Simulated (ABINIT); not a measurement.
# A GW run on GeSe (Pnma) in ABINIT, with inputs changed, part 2 of 3

Aim: change inputs of a GW run on GeSe (Pnma) and see what moves.

ABINIT 10.8.3; PBE and many-body steps on it, plane waves. Known limits of the many-body steps: not at the basis limit; exchange with frozen shells missing; no spin-orbit coupling; coarse k mesh.

So far. Step 3 (Base): The gap on the mesh goes from 0.73 eV to 1.42 eV, a correction of +0.69 eV. Step 5 (Broadening of the poles): Against G0W0 in ABINIT (1×4×2 mesh, 125 bands, screening to 87.1 eV, Godby-Needs plasmon pole), the gap moves by +0.000 eV.

The database entry behind the starting cell differs from later determinations by our own check (about 0.3 % short), so it need not match the best structure at ambient conditions.

## (6) Fewer bands in the self-energy

Level of this step: G0W0 on PBE, plane waves, norm-conserving pseudopotentials (ABINIT).

The input, run.abi:

```
acell 3*1.0 Angstrom
rprim 
  10.790000000000 0.000000000000 0.000000000000
  0.000000000000 3.820000000000 0.000000000000
  0.000000000000 0.000000000000 4.380000000000
ntypat 2
znucl 32 34
natom 8
typat 1 1 1 1 2 2 2 2
xred 
  0.121000000000 0.750000000000 0.894000000000
  0.621000000000 0.750000000000 0.606000000000
  0.379000000000 0.250000000000 0.394000000000
  0.879000000000 0.250000000000 0.106000000000
  0.852000000000 0.750000000000 0.497000000000
  0.352000000000 0.750000000000 0.003000000000
  0.648000000000 0.250000000000 0.997000000000
  0.148000000000 0.250000000000 0.503000000000
pp_dirpath "pseudos"
pseudos "Ge.upf, Se.upf"
ecut 39
ngkpt 1 4 2
nshiftk 1
shiftk 0 0 0
kptopt 1
chksymbreak 0
istwfk *1
occopt 1
irdwfk 1
optdriver 4
nband 70
gwcalctyp 0
ecutsigx 39
symsigma 1
nkptgw 1
kptgw 
  0.0000000000 0.0000000000 0.0000000000
bdgw 
  59 62
ecuteps 3.2
irdscr 1
ppmodel 1
indata_prefix "in"
outdata_prefix "out"
tmpdata_prefix "tmp"
```

On the command line:

```bash
$ OMP_NUM_THREADS=1 mpirun -n 4 abinit run.abi > log
```

The program printed:

```text
.Version 10.8.3 of ABINIT. v10.8.2 released Aug 2026.

 Symmetries : space group Pn m a (# 62); Bravais oP (primitive ortho.)
[... echo of the input left out ...]
== DATASET  1 ==================================================================
-   mpi_nproc: 4, omp_nthreads: 1 (-1 if OMP is not activated)

--- !DatasetInfo
iteration_state: {dtset: 1, }
dimensions: {natom: 8, nkpt: 6, mband: 70, nsppol: 1, nspinor: 1, nspden: 1, mpw: 14187, }
cutoff_energies: {ecut:  39.0, pawecutdg:  -1.0, }
electrons: {nelect:   1.20000000E+02, charge:   0.00000000E+00, occopt:   1.00000000E+00, tsmear:   1.00000000E-02, }

 SIGMA: Calculation of the GW corrections

 Based on a program developped by R.W. Godby, V. Olevano, G. Onida, and L. Reining.
 Incorporated in ABINIT by V. Olevano, G.-M. Rignanese, and M. Torrent.
.Using double precision arithmetic ; gwpc =  8

[... cell and pseudopotentials left out ...]
--------------------------------------------------------------------------------

 ==== K-mesh for the wavefunctions ====
 Number of points in the irreducible wedge :     6
[... list of points left out ...]
 Together with  8 symmetry operations and time-reversal symmetry
 yields     8 points in the full Brillouin Zone.

 ==== Q-mesh for screening function ====
 Number of points in the irreducible wedge :     6
[... list of points left out ...]
 Together with  8 symmetry operations and time-reversal symmetry
 yields     8 points in the full Brillouin Zone.

 vcoul_init : cutoff-mode = AUXILIARY_FUNCTION
 q-points for optical limit:   1
     1)      0.000010    0.000020    0.000030
 setmesh: FFT mesh size selected  =   128x   54x   60
          total number of points  =       414720

 Number of electrons calculated from density =  120.0000; Expected =  120.0000
[...]
number of k-points in IBZ                           6
 number of q-points in IBZ                           6
 number of symmetry operations                       8
 number of k-points in BZ                            8
 number of q-points in BZ                            8
 number of frequencies for dSigma/dE                 9
 frequency step for dSigma/dE [eV]                0.25
 number of omega for Sigma on real axis              0
 max omega for Sigma on real axis  [eV]           0.00
 zcut for avoiding poles [eV]                     0.10

 EPSILON^-1 parameters (SCR file):
 dimension of the eps^-1 matrix on file            335
 dimension of the eps^-1 matrix used               335
 number of plane-waves for wavefunctions         14187
 number of bands                                   125
 number of q-points in IBZ                           6
 number of frequencies                               2
 number of real frequencies                          1
 number of imag frequencies                          1

 matrix elements of self-energy operator (all in [eV])

 Perturbative Calculation

--- !SelfEnergy_ee
iteration_state: {dtset: 1, }
kpoint     : [   0.000,    0.000,    0.000, ]
spin       : 1
KS_gap     :    0.727
QP_gap     :    1.462
Delta_QP_KS:    0.736
data: !SigmaeeData |
     Band     E0 <VxcDFT>   SigX SigC(E0)      Z dSigC/dE  Sig(E)    E-E0       E
       59   3.447 -13.008 -16.169   3.830   0.807  -0.240 -12.468   0.540   3.987
       60   4.181 -13.571 -16.286   3.538   0.815  -0.228 -12.900   0.671   4.852
       61   4.908 -10.956  -7.582  -1.665   0.823  -0.215  -9.549   1.407   6.315
       62   6.933 -10.862  -7.272  -1.455   0.838  -0.193  -9.073   1.789   8.723

== END DATASET(S) ==============================================================
================================================================================

 -outvars: echo values of variables after computation  --------
           etotal      0.0000000000E+00
            nband          70
             nkpt           6
          spgroup          62
 [... the other variables as echoed above ...]

 Calculation completed.
```

The job ended after 10 s (4 MPI ranks of Arm Neoverse V1, shared host; peak memory 2.2 GiB; 41 s of CPU time).

Numbers from this step:

```yaml
g0w0_gap_on_the_points_computed: 1.463 eV
starting_gap_on_the_mesh: 0.7265 eV
k_of_the_valence_top: 0, 0, 0
k_of_the_conduction_bottom: 0, 0, 0
z_at_the_valence_top: 0.815
z_at_the_conduction_bottom: 0.823
least_direct_g0w0_gap_on_the_computed_points: 1.463 eV
```

## (7) No symmetry in the self-energy

Edit run.abi of step 6 so:

```diff
@@ -30,6 +30,6 @@
 optdriver 4
-nband 70
+nband 125
 gwcalctyp 0
 ecutsigx 39
-symsigma 1
+symsigma 0
 nkptgw 1
```

The program printed:

```text
.Version 10.8.3 of ABINIT. v10.8.2 released Aug 2026.

 Symmetries : space group Pn m a (# 62); Bravais oP (primitive ortho.)
[... echo of the input left out ...]
== DATASET  1 ==================================================================
-   mpi_nproc: 4, omp_nthreads: 1 (-1 if OMP is not activated)

--- !DatasetInfo
iteration_state: {dtset: 1, }
dimensions: {natom: 8, nkpt: 6, mband: 125, nsppol: 1, nspinor: 1, nspden: 1, mpw: 14187, }
cutoff_energies: {ecut:  39.0, pawecutdg:  -1.0, }
[...]
60   4.181 -13.571 -16.286   2.225   0.788  -0.269 -13.957  -0.385   3.796
       61   4.908 -10.956  -7.582  -2.991   0.795  -0.258 -10.651   0.304   5.213
       62   6.933 -10.862  -7.272  -3.071   0.799  -0.251 -10.447   0.415   7.348

== END DATASET(S) ==============================================================
================================================================================

 -outvars: echo values of variables after computation  --------
           etotal      0.0000000000E+00
            nband         125
             nkpt           6
          spgroup          62
 [... the other variables as echoed above ...]

 Calculation completed.
```

It took 14 s on 4 MPI ranks; peak memory 2.2 GiB; 57 s of CPU time.

Numbers from this step:

```yaml
g0w0_gap_on_the_points_computed: 1.417 eV
starting_gap_on_the_mesh: 0.7265 eV
k_of_the_valence_top: 0, 0, 0
k_of_the_conduction_bottom: 0, 0, 0
least_direct_g0w0_gap_on_the_computed_points: 1.417 eV
```

Against G0W0 in ABINIT (1×4×2 mesh, 125 bands, screening to 87.1 eV, Godby-Needs plasmon pole), the gap moves by +0.000 eV.

## (8) Scissors in G

Edit run.abi of step 7 so:

```diff
@@ -33,3 +33,3 @@
 ecutsigx 39
-symsigma 0
+symsigma 1
 nkptgw 1
@@ -42,2 +42,3 @@
 ppmodel 1
+mbpt_sciss 0.5 eV
 indata_prefix "in"
```

The program printed:

```text
.Version 10.8.3 of ABINIT. v10.8.2 released Aug 2026.

 Symmetries : space group Pn m a (# 62); Bravais oP (primitive ortho.)
[... echo of the input left out ...]
== DATASET  1 ==================================================================
-   mpi_nproc: 4, omp_nthreads: 1 (-1 if OMP is not activated)

--- !DatasetInfo
iteration_state: {dtset: 1, }
dimensions: {natom: 8, nkpt: 6, mband: 125, nsppol: 1, nspinor: 1, nspden: 1, mpw: 14187, }
cutoff_energies: {ecut:  39.0, pawecutdg:  -1.0, }
electrons: {nelect:   1.20000000E+02, charge:   0.00000000E+00, occopt:   1.00000000E+00, tsmear:   1.00000000E-02, }

 SIGMA: Calculation of the GW corrections

 Based on a program developped by R.W. Godby, V. Olevano, G. Onida, and L. Reining.
 Incorporated in ABINIT by V. Olevano, G.-M. Rignanese, and M. Torrent.
.Using double precision arithmetic ; gwpc =  8

[... cell and pseudopotentials left out ...]
--------------------------------------------------------------------------------

 ==== K-mesh for the wavefunctions ====
 Number of points in the irreducible wedge :     6
[... list of points left out ...]
 Together with  8 symmetry operations and time-reversal symmetry
 yields     8 points in the full Brillouin Zone.

 ==== Q-mesh for screening function ====
 Number of points in the irreducible wedge :     6
[... list of points left out ...]
 Together with  8 symmetry operations and time-reversal symmetry
 yields     8 points in the full Brillouin Zone.

 vcoul_init : cutoff-mode = AUXILIARY_FUNCTION
 q-points for optical limit:   1
     1)      0.000010    0.000020    0.000030
 setmesh: FFT mesh size selected  =   128x   54x   60
          total number of points  =       414720

 Number of electrons calculated from density =  120.0000; Expected =  120.0000
[...]
number of q-points in IBZ                           6
 number of symmetry operations                       8
 number of k-points in BZ                            8
 number of q-points in BZ                            8
 number of frequencies for dSigma/dE                 9
 frequency step for dSigma/dE [eV]                0.25
 number of omega for Sigma on real axis              0
 max omega for Sigma on real axis  [eV]           0.00
 zcut for avoiding poles [eV]                     0.10
 scissor energy [eV]                              0.50

 EPSILON^-1 parameters (SCR file):
 dimension of the eps^-1 matrix on file            335
 dimension of the eps^-1 matrix used               335
 number of plane-waves for wavefunctions         14187
 number of bands                                   125
 number of q-points in IBZ                           6
 number of frequencies                               2
 number of real frequencies                          1
 number of imag frequencies                          1

 matrix elements of self-energy operator (all in [eV])

 Perturbative Calculation

--- !SelfEnergy_ee
iteration_state: {dtset: 1, }
kpoint     : [   0.000,    0.000,    0.000, ]
spin       : 1
KS_gap     :    0.727
QP_gap     :    1.472
Delta_QP_KS:    0.745
data: !SigmaeeData |
     Band     E0 <VxcDFT>   SigX SigC(E0)      Z dSigC/dE  Sig(E)    E-E0       E
       59   3.447 -13.008 -16.169   2.636   0.784  -0.275 -13.420  -0.411   3.036
       60   4.181 -13.571 -16.286   2.259   0.789  -0.267 -13.930  -0.359   3.822
       61   4.908 -10.956  -7.582  -3.017   0.796  -0.256 -10.569   0.386   5.295
       62   6.933 -10.862  -7.272  -3.093   0.800  -0.250 -10.365   0.497   7.431

== END DATASET(S) ==============================================================
================================================================================

 -outvars: echo values of variables after computation  --------
           etotal      0.0000000000E+00
            nband         125
             nkpt           6
          spgroup          62
 [... the other variables as echoed above ...]

 Calculation completed.
```

The job ended after 12 s (4 MPI ranks; peak memory 2.2 GiB).

Numbers from this step:

* G0W0 gap on the points computed: 1.473 eV
* starting gap on the mesh: 0.7265 eV
* k of the valence top: 0, 0, 0
* k of the conduction bottom: 0, 0, 0
* Z at the valence top: 0.789
* Z at the conduction bottom: 0.796
* least direct G0W0 gap on the computed points: 1.473 eV

## (9) Exchange cutoff of one hartree

Edit run.abi of step 8 so:

```diff
@@ -32,3 +32,3 @@
 gwcalctyp 0
-ecutsigx 39
+ecutsigx 1
 symsigma 1
@@ -42,3 +42,2 @@
 ppmodel 1
-mbpt_sciss 0.5 eV
 indata_prefix "in"
```

The program printed:

```text
.Version 10.8.3 of ABINIT. v10.8.2 released Aug 2026.

 Symmetries : space group Pn m a (# 62); Bravais oP (primitive ortho.)
[... echo of the input left out ...]
== DATASET  1 ==================================================================
-   mpi_nproc: 4, omp_nthreads: 1 (-1 if OMP is not activated)

--- !DatasetInfo
iteration_state: {dtset: 1, }
dimensions: {natom: 8, nkpt: 6, mband: 125, nsppol: 1, nspinor: 1, nspden: 1, mpw: 14187, }
cutoff_energies: {ecut:  39.0, pawecutdg:  -1.0, }
electrons: {nelect:   1.20000000E+02, charge:   0.00000000E+00, occopt:   1.00000000E+00, tsmear:   1.00000000E-02, }

 SIGMA: Calculation of the GW corrections

 Based on a program developped by R.W. Godby, V. Olevano, G. Onida, and L. Reining.
 Incorporated in ABINIT by V. Olevano, G.-M. Rignanese, and M. Torrent.
.Using double precision arithmetic ; gwpc =  8

[... cell and pseudopotentials left out ...]
--------------------------------------------------------------------------------

 ==== K-mesh for the wavefunctions ====
 Number of points in the irreducible wedge :     6
[... list of points left out ...]
 Together with  8 symmetry operations and time-reversal symmetry
 yields     8 points in the full Brillouin Zone.

 ==== Q-mesh for screening function ====
 Number of points in the irreducible wedge :     6
[... list of points left out ...]
 Together with  8 symmetry operations and time-reversal symmetry
 yields     8 points in the full Brillouin Zone.

 vcoul_init : cutoff-mode = AUXILIARY_FUNCTION
 q-points for optical limit:   1
     1)      0.000010    0.000020    0.000030
 setmesh: FFT mesh size selected  =    72x   30x   32
          total number of points  =        69120

 Number of electrons calculated from density =  120.0000; Expected =  120.0000
[...]
number of k-points in IBZ                           6
 number of q-points in IBZ                           6
 number of symmetry operations                       8
 number of k-points in BZ                            8
 number of q-points in BZ                            8
 number of frequencies for dSigma/dE                 9
 frequency step for dSigma/dE [eV]                0.25
 number of omega for Sigma on real axis              0
 max omega for Sigma on real axis  [eV]           0.00
 zcut for avoiding poles [eV]                     0.10

 EPSILON^-1 parameters (SCR file):
 dimension of the eps^-1 matrix on file            335
 dimension of the eps^-1 matrix used                57
 number of plane-waves for wavefunctions         14187
 number of bands                                   125
 number of q-points in IBZ                           6
 number of frequencies                               2
 number of real frequencies                          1
 number of imag frequencies                          1

 matrix elements of self-energy operator (all in [eV])

 Perturbative Calculation

--- !SelfEnergy_ee
iteration_state: {dtset: 1, }
kpoint     : [   0.000,    0.000,    0.000, ]
spin       : 1
KS_gap     :    0.727
QP_gap     :   -0.035
Delta_QP_KS:   -0.762
data: !SigmaeeData |
     Band     E0 <VxcDFT>   SigX SigC(E0)      Z dSigC/dE  Sig(E)    E-E0       E
       59   3.447 -13.008 -12.314   2.554   0.794  -0.259 -10.428   2.580   6.028
       60   4.181 -13.571 -12.057   2.220   0.800  -0.250 -10.583   2.989   7.170
       61   4.908 -10.956  -5.082  -3.101   0.803  -0.245  -8.729   2.227   7.135
       62   6.933 -10.862  -4.892  -3.134   0.806  -0.240  -8.576   2.286   9.220

== END DATASET(S) ==============================================================
================================================================================

 -outvars: echo values of variables after computation  --------
           etotal      0.0000000000E+00
            nband         125
             nkpt           6
          spgroup          62
 [... the other variables as echoed above ...]

 Calculation completed.
```

Run time: 5.6 s. Hardware: 4 MPI ranks; peak memory 0.52 GiB.

The run ended normally, though the input holds a fault or crude settings.

The fault put into this input: exchange cutoff of one hartree. It printed a gap of -0.04 eV, an artefact of the input.

(Part 2 of 3 ends here.)

[Paths, hosts, dates, memory and timing lines, banners, echoed tables and standing remarks are left out of the program output.]

[Logs are printed without paths, hosts, clocks, repeated set-up lines and the standing remarks that a program may print on its own settings, such as how far it seeks lower states.]

[Runs of the session that timed out or met a known fault of the program may be left out.]

[Hosts, paths, dates, database ids (printed as entryN), source tags and the programs' standing remarks are cut or masked in the printed files.]

[G0W0 gaps are taken among the corrected bands and points alone; a level outside them can change the order at an edge.]

[Where the unnamed code stands beside ABINIT at settings called matched, ABINIT's density can come from a denser mesh and the files from another edition; pairs whose starting gaps differed by over 0.03 eV were left out, so agreement reads better than it is.]
